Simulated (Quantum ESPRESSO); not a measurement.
**Core-hole calculation of the P K edge in MoP (P-6m2)**

Aim: the near-edge shape at the P K edge of MoP (P-6m2), and what the core hole does to it.

Program: Quantum ESPRESSO 7.5. Level of theory: X-ray absorption near-edge structure, plane-wave PAW PBE, one-electron final states by a Lanczos continued fraction. Results are calculated unless marked as measured.

Most raw output is cut from this account.

## Step 1: Set-up

The structure is hexagonal, space group P-6m2 (No. 187). The conventional cell has a = 3.223 Å, b = 3.223 Å, c = 3.191 Å, α = 90.00°, β = 90.00°, γ = 120.00°. Nearest to Mo lie 6 P at 2.45 Å. Nearest to P lie 6 Mo at 2.45 Å. Farther neighbours are not listed.

## Step 2: The field without a hole

A plain self-consistent run shows whether there is a gap, which decides the set-up of the core-hole run.

The PAW data sets are made with ld1.x, with reconstruction data.

scf.in

```
&control
   calculation='scf', prefix='x', pseudo_dir='../pp', outdir='tmp', tprnfor=.true.
/
&system
   ibrav=0, nat=2, ntyp=2, nbnd=14
   ecutwfc=49, ecutrho=340
   occupations='smearing', smearing='mv', degauss=0.015
/
&electrons
   conv_thr=2.0e-08, electron_maxstep=120
   mixing_beta=0.5
/
ATOMIC_SPECIES
Mo 1.0 Mo.pbe-spn-kjpaw.UPF
P3 1.0 P.pbe-nl-kjpaw.UPF
CELL_PARAMETERS angstrom
  3.22300000 0.00000000 0.00000000
  -1.61150000 2.79119988 0.00000000
  0.00000000 0.00000000 3.19100000
ATOMIC_POSITIONS crystal
Mo   0.00000000 0.00000000 0.00000000
P3   0.33333333 0.66666667 0.50000000
K_POINTS automatic
10 10 8 0 0 0
```

The run is started by

```sh
$ OMP_NUM_THREADS=1 mpirun --oversubscribe --bind-to none -np 4 pw.x -nk 4 -in scf.in > scf.out
```

It took 5.7 s on 4 MPI ranks of Intel Xeon Platinum 8488C (Sapphire Rapids), shared host; peak memory 0.08 GiB; 22 s of CPU time.

Absorbing atoms carry a label of their own (element plus a letter or digit), as the spectrum program needs them as separate species.

The mesh shows no gap, so the system is treated as a metal and the core electron is put at the Fermi level (neutral cell).

## Step 3: Spectrum without a core hole, P atom 2

This cheap baseline ignores the attraction of the hole: it shows the absorber's empty states as they are in the ground state.

The absorber has 6 Mo at 2.45 Å (trigonal prismatic, site symmetry -6m2).

xspectra.in

```
&input_xspectra
   calculation='xanes_dipole', edge='K'
   prefix='x', outdir='tmp', xiabs=2, xe0=17.3422
   xonly_plot=.false., x_save_file='xanes.sav'
   xniter=3000, xcheck_conv=20, xerror=0.005
   xcoordcrys=.false., xepsilon(1)=1, xepsilon(2)=0, xepsilon(3)=0
/
&plot
   xnepoint=413, xemin=-10, xemax=45, terminator=.true., cut_occ_states=.true.
   xgamma=0.4
/
&pseudos
   filecore='../P.wfc'
/
&cut_occ
   cut_desmooth=0.1, cut_stepl=0.05, cut_stepu=0.05, cut_ierror=1e-5
/
11 11 9 0 0 0
```

The run is started by

```sh
$ OMP_NUM_THREADS=1 mpirun --oversubscribe --bind-to none -np 4 xspectra.x -nk 4 -in xspectra.in > xspectra.out
```

It took 56 s on 4 MPI ranks; peak memory 0.12 GiB.

The P K spectrum, P atom 2, no core hole (energy from the energy zero of the input (xe0, at the border of filled and empty states); intensity scaled to a mean of 1 over the first 20 eV; the points at xe0, where the cut of filled states can leave a spike, are interpolated; polarised curves are means over the symmetry-equivalent atoms):

| E (eV) | isotropic | ε ⊥ c | ε ∥ c |
| --- | --- | --- | --- |
| -2.00 | 0.06 | 0.06 | 0.05 |
| -1.25 | 0.08 | 0.08 | 0.08 |
| -0.50 | 0.14 | 0.15 | 0.13 |
| 0.25 | 0.38 | 0.39 | 0.35 |
| 1.00 | 0.69 | 0.65 | 0.77 |
| 1.75 | 1.16 | 1.17 | 1.16 |
| 2.50 | 1.15 | 1.35 | 0.75 |
| 3.25 | 1.52 | 1.79 | 0.99 |
| 4.00 | 1.70 | 1.82 | 1.46 |
| 4.75 | 1.65 | 1.70 | 1.55 |
| 5.50 | 1.07 | 1.05 | 1.11 |
| 6.25 | 0.84 | 0.82 | 0.90 |
| 7.00 | 0.70 | 0.63 | 0.85 |
| 7.75 | 0.78 | 0.67 | 1.02 |
| 8.50 | 0.92 | 0.83 | 1.08 |
| 9.25 | 1.05 | 0.94 | 1.27 |
| 10.00 | 1.05 | 1.03 | 1.10 |
| 10.75 | 1.08 | 1.07 | 1.12 |
| 11.50 | 1.23 | 1.15 | 1.40 |
| 12.25 | 1.16 | 1.27 | 0.94 |
| 13.00 | 1.09 | 0.98 | 1.30 |
| 13.75 | 1.00 | 0.86 | 1.26 |
| 14.50 | 0.77 | 0.66 | 1.01 |
| 15.25 | 0.64 | 0.57 | 0.79 |
| 16.00 | 0.54 | 0.54 | 0.54 |
| 16.75 | 0.55 | 0.55 | 0.54 |
| 17.50 | 0.70 | 0.71 | 0.67 |
| 18.25 | 1.03 | 1.09 | 0.90 |
| 19.00 | 1.24 | 1.45 | 0.83 |
| 19.75 | 1.21 | 1.30 | 1.04 |
| 20.50 | 1.26 | 1.23 | 1.30 |
| 21.25 | 1.14 | 1.17 | 1.07 |
| 22.00 | 0.99 | 1.06 | 0.86 |
| 22.75 | 1.01 | 1.04 | 0.95 |
| 23.50 | 0.78 | 0.79 | 0.74 |
| 24.25 | 0.89 | 0.95 | 0.76 |
| 25.00 | 0.99 | 1.00 | 0.97 |
| 25.75 | 0.86 | 0.88 | 0.83 |
| 26.50 | 0.84 | 0.80 | 0.92 |
| 27.25 | 0.79 | 0.82 | 0.73 |
| 28.00 | 0.99 | 1.05 | 0.85 |
| 28.75 | 1.06 | 1.12 | 0.92 |
| 29.50 | 1.01 | 1.10 | 0.83 |
| 30.25 | 0.94 | 0.93 | 0.96 |
| 31.00 | 0.97 | 0.96 | 1.01 |
| 31.75 | 1.02 | 0.94 | 1.19 |

Main maxima below 24 eV (height): 1.9 eV (1.17), 4.3 eV (1.76), 9.6 eV (1.15), 11.2 eV (1.26), 19.4 eV (1.32) and 20.7 eV (1.30). A K edge sees empty p states on the absorber.

## Step 4: Another broadening

The final state's lifetime shortens with energy, so measured features broaden above the edge; the saved Lanczos coefficients are redrawn with a width that grows.

xspectra_plot.in

```
&input_xspectra
   calculation='xanes_dipole', edge='K'
   prefix='x', outdir='tmp', xiabs=2, xe0=17.3422
   xonly_plot=.true., x_save_file='xanes.sav'
   xniter=3000, xcheck_conv=20, xerror=0.005
   xcoordcrys=.false., xepsilon(1)=1, xepsilon(2)=0, xepsilon(3)=0
/
&plot
   xnepoint=413, xemin=-10, xemax=45, terminator=.true., cut_occ_states=.true.
   gamma_mode='variable', gamma_energy(1)=4, gamma_energy(2)=25, gamma_value(1)=0.3, gamma_value(2)=2.5
/
&pseudos
   filecore='../P.wfc'
/
&cut_occ
   cut_desmooth=0.1, cut_stepl=0.05, cut_stepu=0.05, cut_ierror=1e-5
/
11 11 9 0 0 0
```

The run is started by

```sh
$ OMP_NUM_THREADS=1 xspectra.x -in xspectra_plot.in > xspectra_plot.out
```

The job ended after 18 s (1 MPI rank; peak memory 0.11 GiB).

With a Lorentzian half width 0.3 eV up to 4 eV, rising linearly to 2.5 eV at 25 eV, the maxima are 1.7 eV (1.26), 4.3 eV (1.84), 11.4 eV (1.10) and 20.0 eV (1.03).

## Step 5: Reference energy of the supercell

The photon energy needs a difference of total energies, so the cell and mesh of the coming hole run are first run without a hole.

scf.in

```
&control
   calculation='scf', prefix='x', pseudo_dir='../pp', outdir='tmp', tprnfor=.true.
/
&system
   ibrav=0, nat=12, ntyp=2, nbnd=70
   ecutwfc=49, ecutrho=340
   occupations='smearing', smearing='mv', degauss=0.015
/
&electrons
   conv_thr=1.2e-07, electron_maxstep=120
   mixing_beta=0.5
/
ATOMIC_SPECIES
Mo 1.0 Mo.pbe-spn-kjpaw.UPF
P 1.0 P.pbe-nl-kjpaw.UPF
CELL_PARAMETERS angstrom
  -4.83450000 2.79119988 0.00000000
  -4.83450000 -2.79119988 0.00000000
  0.00000000 0.00000000 6.38200000
ATOMIC_POSITIONS crystal
Mo   0.00000000 0.00000000 0.00000000
Mo   0.33333333 0.33333333 0.00000000
Mo   0.00000000 0.00000000 0.50000000
Mo   0.66666667 0.66666667 0.00000000
Mo   0.33333333 0.33333333 0.50000000
Mo   0.66666667 0.66666667 0.50000000
P    0.33333333 0.66666667 0.25000000
P    0.66666667 0.00000000 0.25000000
P    0.33333333 0.66666667 0.75000000
P    0.00000000 0.33333333 0.25000000
P    0.66666667 0.00000000 0.75000000
P    0.00000000 0.33333333 0.75000000
K_POINTS automatic
5 5 4 0 0 0
```

The run is started by

```sh
$ OMP_NUM_THREADS=1 mpirun --oversubscribe --bind-to none -np 4 pw.x -nk 4 -in scf.in > scf.out
```

Wall time 47 s (4 MPI ranks); peak memory 0.28 GiB.

Reference energy: -716938.726 eV with the cores included.

## Step 6: The atom with a core hole

The final state has one core electron fewer, so a PAW data set is made for an atom with that hole.

P.pbe-nl-kjpaw-1sch.ld1.in

```
&input
   title='P', zed=15., rel=1, iswitch=3, dft='PBE',
   config='1s1 2s2 2p6 3s2 3p4 3d-1'
/
&inputp
   file_pseudopw='P.pbe-nl-kjpaw-1sch.UPF', author='',
   lpaw=.true.,
   pseudotype=3,
   lloc=2,
   which_augfun='PSQ',
   rmatch_augfun_nc=.true.,
   nlcc=.true.,
   new_core_ps=.true.,
   rcore=1.5,
   tm=.true.,
   zval=6,
   lgipaw_reconstruction=.true., use_paw_as_gipaw=.true.
/
5
3S  1  0  2.00  0.00  1.50  1.80  0.0
3S  1  0  0.00  6.00  1.50  1.80  0.0
3P  2  1  4.00  0.00  1.50  1.80  0.0
3P  2  1  0.00  3.00  1.50  1.80  0.0
3D  3  2  0.00  1.50  1.70  1.70  0.0
```

The run is started by

```sh
$ ld1.x < P.pbe-nl-kjpaw-1sch.ld1.in > P.pbe-nl-kjpaw-1sch.ld1.out
```

Wall time 0.84 s (1 MPI rank); peak memory 0.13 GiB.

Removing the core electron and adding it to the valence shell costs the free atom 2154.5 eV.

## Step 7: Supercell with XCH, P atom 2

The holes are 5.6 Å apart. The excited electron is kept in the cell, where it fills the lowest empty states and screens the hole.

scf.in, as its differences from that of step 5:

```diff
@@ -4,3 +4,3 @@
 &system
-   ibrav=0, nat=12, ntyp=2, nbnd=70
+   ibrav=0, nat=12, ntyp=3, nbnd=71
    ecutwfc=49, ecutrho=340
@@ -14,2 +14,3 @@
 Mo 1.0 Mo.pbe-spn-kjpaw.UPF
+P0 1.0 P.pbe-nl-kjpaw-1sch.UPF
 P 1.0 P.pbe-nl-kjpaw.UPF
@@ -26,3 +27,3 @@
 Mo   0.66666667 0.66666667 0.50000000
-P    0.33333333 0.66666667 0.25000000
+P0   0.33333333 0.66666667 0.25000000
 P    0.66666667 0.00000000 0.25000000
```

The run is started by

```sh
$ OMP_NUM_THREADS=1 mpirun --oversubscribe --bind-to none -np 4 pw.x -nk 4 -in scf.in > scf.out
```

The job ended after 46 s (4 MPI ranks; peak memory 0.28 GiB; 3 min of CPU time).

Energy with the hole: -714782.488 eV, cores included.

## Step 8: Spectrum with XCH, P atom 2

The Lanczos recursion gives the spectrum without computing empty bands; each polarisation needs a run of its own on the full k mesh. xe0 is set between filled and empty states, and states below it are cut, here at the Fermi level, which holds the excited electron. The file of filecore holds the core orbital, taken from the hole-free data set.

xspectra.in, as its differences from that of step 3:

```diff
@@ -2,3 +2,3 @@
    calculation='xanes_dipole', edge='K'
-   prefix='x', outdir='tmp', xiabs=2, xe0=17.3422
+   prefix='x', outdir='tmp', xiabs=2, xe0=17.6
    xonly_plot=.false., x_save_file='xanes.sav'
@@ -17,2 +17,2 @@
 /
-11 11 9 0 0 0
+6 6 5 0 0 0
```

xspectra_1.in, as its differences from xspectra.in of step 8:

```diff
@@ -5,3 +5,3 @@
    xniter=3000, xcheck_conv=20, xerror=0.005
-   xcoordcrys=.false., xepsilon(1)=1, xepsilon(2)=0, xepsilon(3)=0
+   xcoordcrys=.false., xepsilon(1)=0, xepsilon(2)=0, xepsilon(3)=1
 /
```

The run is started by

```sh
$ OMP_NUM_THREADS=1 mpirun --oversubscribe --bind-to none -np 4 xspectra.x -nk 4 -in xspectra.in > xspectra.out
```

Run time: 4.8 min. Hardware: 4 MPI ranks; peak memory 0.21 GiB; 19 min of CPU time.

The P K spectrum, P atom 2, excited-electron core hole (neutral cell) (energy from the energy zero of the input (xe0, at the border of filled and empty states); intensity scaled to a mean of 1 over the first 20 eV; the points at xe0, where the cut of filled states can leave a spike, are interpolated; polarised curves are means over the symmetry-equivalent atoms):

```csv
E (eV),isotropic,ε ⊥ c,ε ∥ c
-2.00,0.07,0.07,0.07
-1.25,0.11,0.11,0.11
-0.50,0.23,0.22,0.24
0.25,0.66,0.65,0.69
1.00,1.38,1.38,1.39
1.75,1.54,1.73,1.15
2.50,1.62,1.86,1.13
3.25,1.61,1.71,1.40
4.00,1.32,1.13,1.68
4.75,0.98,0.89,1.17
5.50,0.73,0.70,0.79
6.25,0.62,0.55,0.77
7.00,0.76,0.58,1.11
7.75,0.85,0.73,1.08
8.50,0.99,0.86,1.26
9.25,1.12,1.07,1.23
10.00,0.99,1.03,0.92
10.75,1.14,1.12,1.17
11.50,1.06,1.09,1.02
12.25,0.89,0.91,0.87
13.00,0.84,0.70,1.10
13.75,0.72,0.64,0.88
14.50,0.62,0.58,0.70
15.25,0.51,0.52,0.48
16.00,0.57,0.60,0.52
16.75,0.73,0.70,0.79
17.50,1.09,1.20,0.86
18.25,1.22,1.44,0.77
19.00,1.18,1.34,0.87
19.75,1.26,1.19,1.40
20.50,0.94,0.90,1.02
21.25,0.95,1.00,0.85
22.00,0.81,0.82,0.78
22.75,0.74,0.79,0.63
23.50,0.77,0.77,0.76
24.25,0.84,0.79,0.94
25.00,0.84,0.88,0.76
25.75,0.80,0.78,0.82
26.50,0.78,0.76,0.81
27.25,0.89,0.97,0.74
28.00,1.05,1.11,0.93
28.75,0.96,0.98,0.94
29.50,0.79,0.74,0.89
30.25,0.86,0.74,1.09
31.00,0.91,0.77,1.19
31.75,0.72,0.61,0.93
```

Main maxima below 24 eV (height): 1.5 eV (1.62), 2.8 eV (1.74), 9.1 eV (1.15), 10.8 eV (1.15), 18.3 eV (1.22) and 19.5 eV (1.32). 

The total-energy difference is 2156.24 eV. One term is added: -15.96 eV, since the hole is spin-paired here and a spin-polarised one costs that much less in the free atom (computed apart). The photon energy is then 2140.28 eV. The functional leaves an error of a few eV in such absolute values.

## Step 9: Another broadening

xspectra_plot.in, as its differences from that of step 4:

```diff
@@ -2,3 +2,3 @@
    calculation='xanes_dipole', edge='K'
-   prefix='x', outdir='tmp', xiabs=2, xe0=17.3422
+   prefix='x', outdir='tmp', xiabs=2, xe0=17.6
    xonly_plot=.true., x_save_file='xanes.sav'
@@ -17,2 +17,2 @@
 /
-11 11 9 0 0 0
+6 6 5 0 0 0
```

The run is started by

```sh
$ OMP_NUM_THREADS=1 xspectra.x -in xspectra_plot.in > xspectra_plot.out
```

Wall time 5.6 s (1 MPI rank); peak memory 0.05 GiB.

With a Lorentzian half width 0.3 eV up to 4 eV, rising linearly to 2.5 eV at 25 eV, the maxima are 1.3 eV (1.77), 2.8 eV (1.88), 9.1 eV (1.03) and 19.0 eV (0.99).

## Step 10: Spectrum with XCH, other settings, P atom 2

A test of how far the spectrum depends on this setting.

Changed against the first core-hole run: k mesh from sound to coarse.

xspectra.in, as its differences from that of step 8:

```diff
@@ -17,2 +17,2 @@
 /
-6 6 5 0 0 0
+3 3 2 0 0 0
```

The run is started by

```sh
$ OMP_NUM_THREADS=1 mpirun --oversubscribe --bind-to none -np 4 xspectra.x -nk 4 -in xspectra.in > xspectra.out
```

It took 35 s on 4 MPI ranks; peak memory 0.2 GiB; 2.3 min of CPU time.

These settings depart from the first run's and aren't meant as converged.

The scaled spectrum changes by 14 % r.m.s. The highest intensity below 16 eV goes from 2.8 eV (1.74) to 3.6 eV (1.72).

```csv
E (eV),first run,this run
-2.0,0.07,0.07
-0.5,0.23,0.23
1.0,1.38,1.39
2.5,1.62,1.48
4.0,1.32,1.39
5.5,0.73,0.70
7.0,0.76,0.97
8.5,0.99,0.81
10.0,0.99,1.17
11.5,1.06,1.28
13.0,0.84,0.66
14.5,0.62,0.45
16.0,0.57,0.44
17.5,1.09,1.22
19.0,1.18,1.31
20.5,0.94,0.93
22.0,0.81,0.69
23.5,0.77,0.71
25.0,0.84,0.83
26.5,0.78,0.82
28.0,1.05,1.20
29.5,0.79,0.78
31.0,0.91,0.84
```

## Step 11: Supercell with FCH, P atom 2

The holes are 5.6 Å apart. The excited electron is left out and a uniform background balances the charge.

Changed against the first core-hole run: core hole to FCH.

scf.in, as its differences from that of step 7:

```diff
@@ -4,5 +4,6 @@
 &system
-   ibrav=0, nat=12, ntyp=3, nbnd=71
+   ibrav=0, nat=12, ntyp=3, nbnd=70
    ecutwfc=49, ecutrho=340
    occupations='smearing', smearing='mv', degauss=0.015
+   tot_charge=1
 /
```

The run is started by

```sh
$ OMP_NUM_THREADS=1 mpirun --oversubscribe --bind-to none -np 4 pw.x -nk 4 -in scf.in > scf.out
```

Elapsed: 43 s, on 4 MPI ranks; peak memory 0.29 GiB; 2.9 min of CPU time.

Energy with the hole: -714799.965 eV, cores included.

## Step 12: Spectrum with FCH, P atom 2

Changed against the first core-hole run: core hole to FCH.

xspectra.in, as its differences from that of step 10:

```diff
@@ -2,3 +2,3 @@
    calculation='xanes_dipole', edge='K'
-   prefix='x', outdir='tmp', xiabs=2, xe0=17.6
+   prefix='x', outdir='tmp', xiabs=2, xe0=17.3584
    xonly_plot=.false., x_save_file='xanes.sav'
@@ -17,2 +17,2 @@
 /
-3 3 2 0 0 0
+6 6 5 0 0 0
```

The run is started by

```sh
$ OMP_NUM_THREADS=1 mpirun --oversubscribe --bind-to none -np 4 xspectra.x -nk 4 -in xspectra.in > xspectra.out
```

Elapsed: 4.5 min, on 4 MPI ranks; peak memory 0.21 GiB; 18 min of CPU time.

```
E (eV)  first run  this run
  -2.0       0.07      0.07
  -1.0       0.14      0.13
   0.0       0.50      0.46
   1.0       1.38      1.22
   2.0       1.46      1.55
   3.0       1.72      1.77
   4.0       1.32      1.44
   5.0       0.87      0.98
   6.0       0.62      0.64
   7.0       0.76      0.71
   8.0       0.90      0.84
   9.0       1.13      1.06
  10.0       0.99      1.01
  11.0       1.14      1.14
  12.0       0.93      1.02
  13.0       0.84      0.88
  14.0       0.73      0.73
  15.0       0.49      0.54
  16.0       0.57      0.58
  17.0       0.85      0.72
  18.0       1.18      1.13
  19.0       1.18      1.17
  20.0       1.12      1.29
  21.0       0.97      0.95
  22.0       0.81      0.88
  23.0       0.73      0.75
  24.0       0.85      0.83
  25.0       0.84      0.85
  26.0       0.76      0.81
  27.0       0.83      0.81
  28.0       1.05      1.03
  29.0       0.91      0.97
  30.0       0.79      0.77
  31.0       0.91      0.93
  32.0       0.68      0.73
```

Against the first run the r.m.s. difference is 7 %. The highest intensity below 16 eV goes from 2.8 eV (1.74) to 3.1 eV (1.79).

The photon energy of the zero moves by -0.12 eV.

(Continued in part 2 of 2.)

[Logs are printed without paths, hosts, clocks, repeated set-up lines and the standing remarks that a program may print on its own settings, such as how far it seeks lower states.]

[Hosts, paths, dates, database ids (printed as entryN), source tags and the programs' standing remarks are cut or masked in the printed files.]

[Lists of maxima count a maximum above −3 eV only where it reaches 4 % of the highest in the window and stands out from its surroundings by 2 % of it (1.5 % where it reaches 55 %); shoulders and weaker maxima are passed over, and of the rest the first, up to two pre-edge ones and the few strongest are named.]
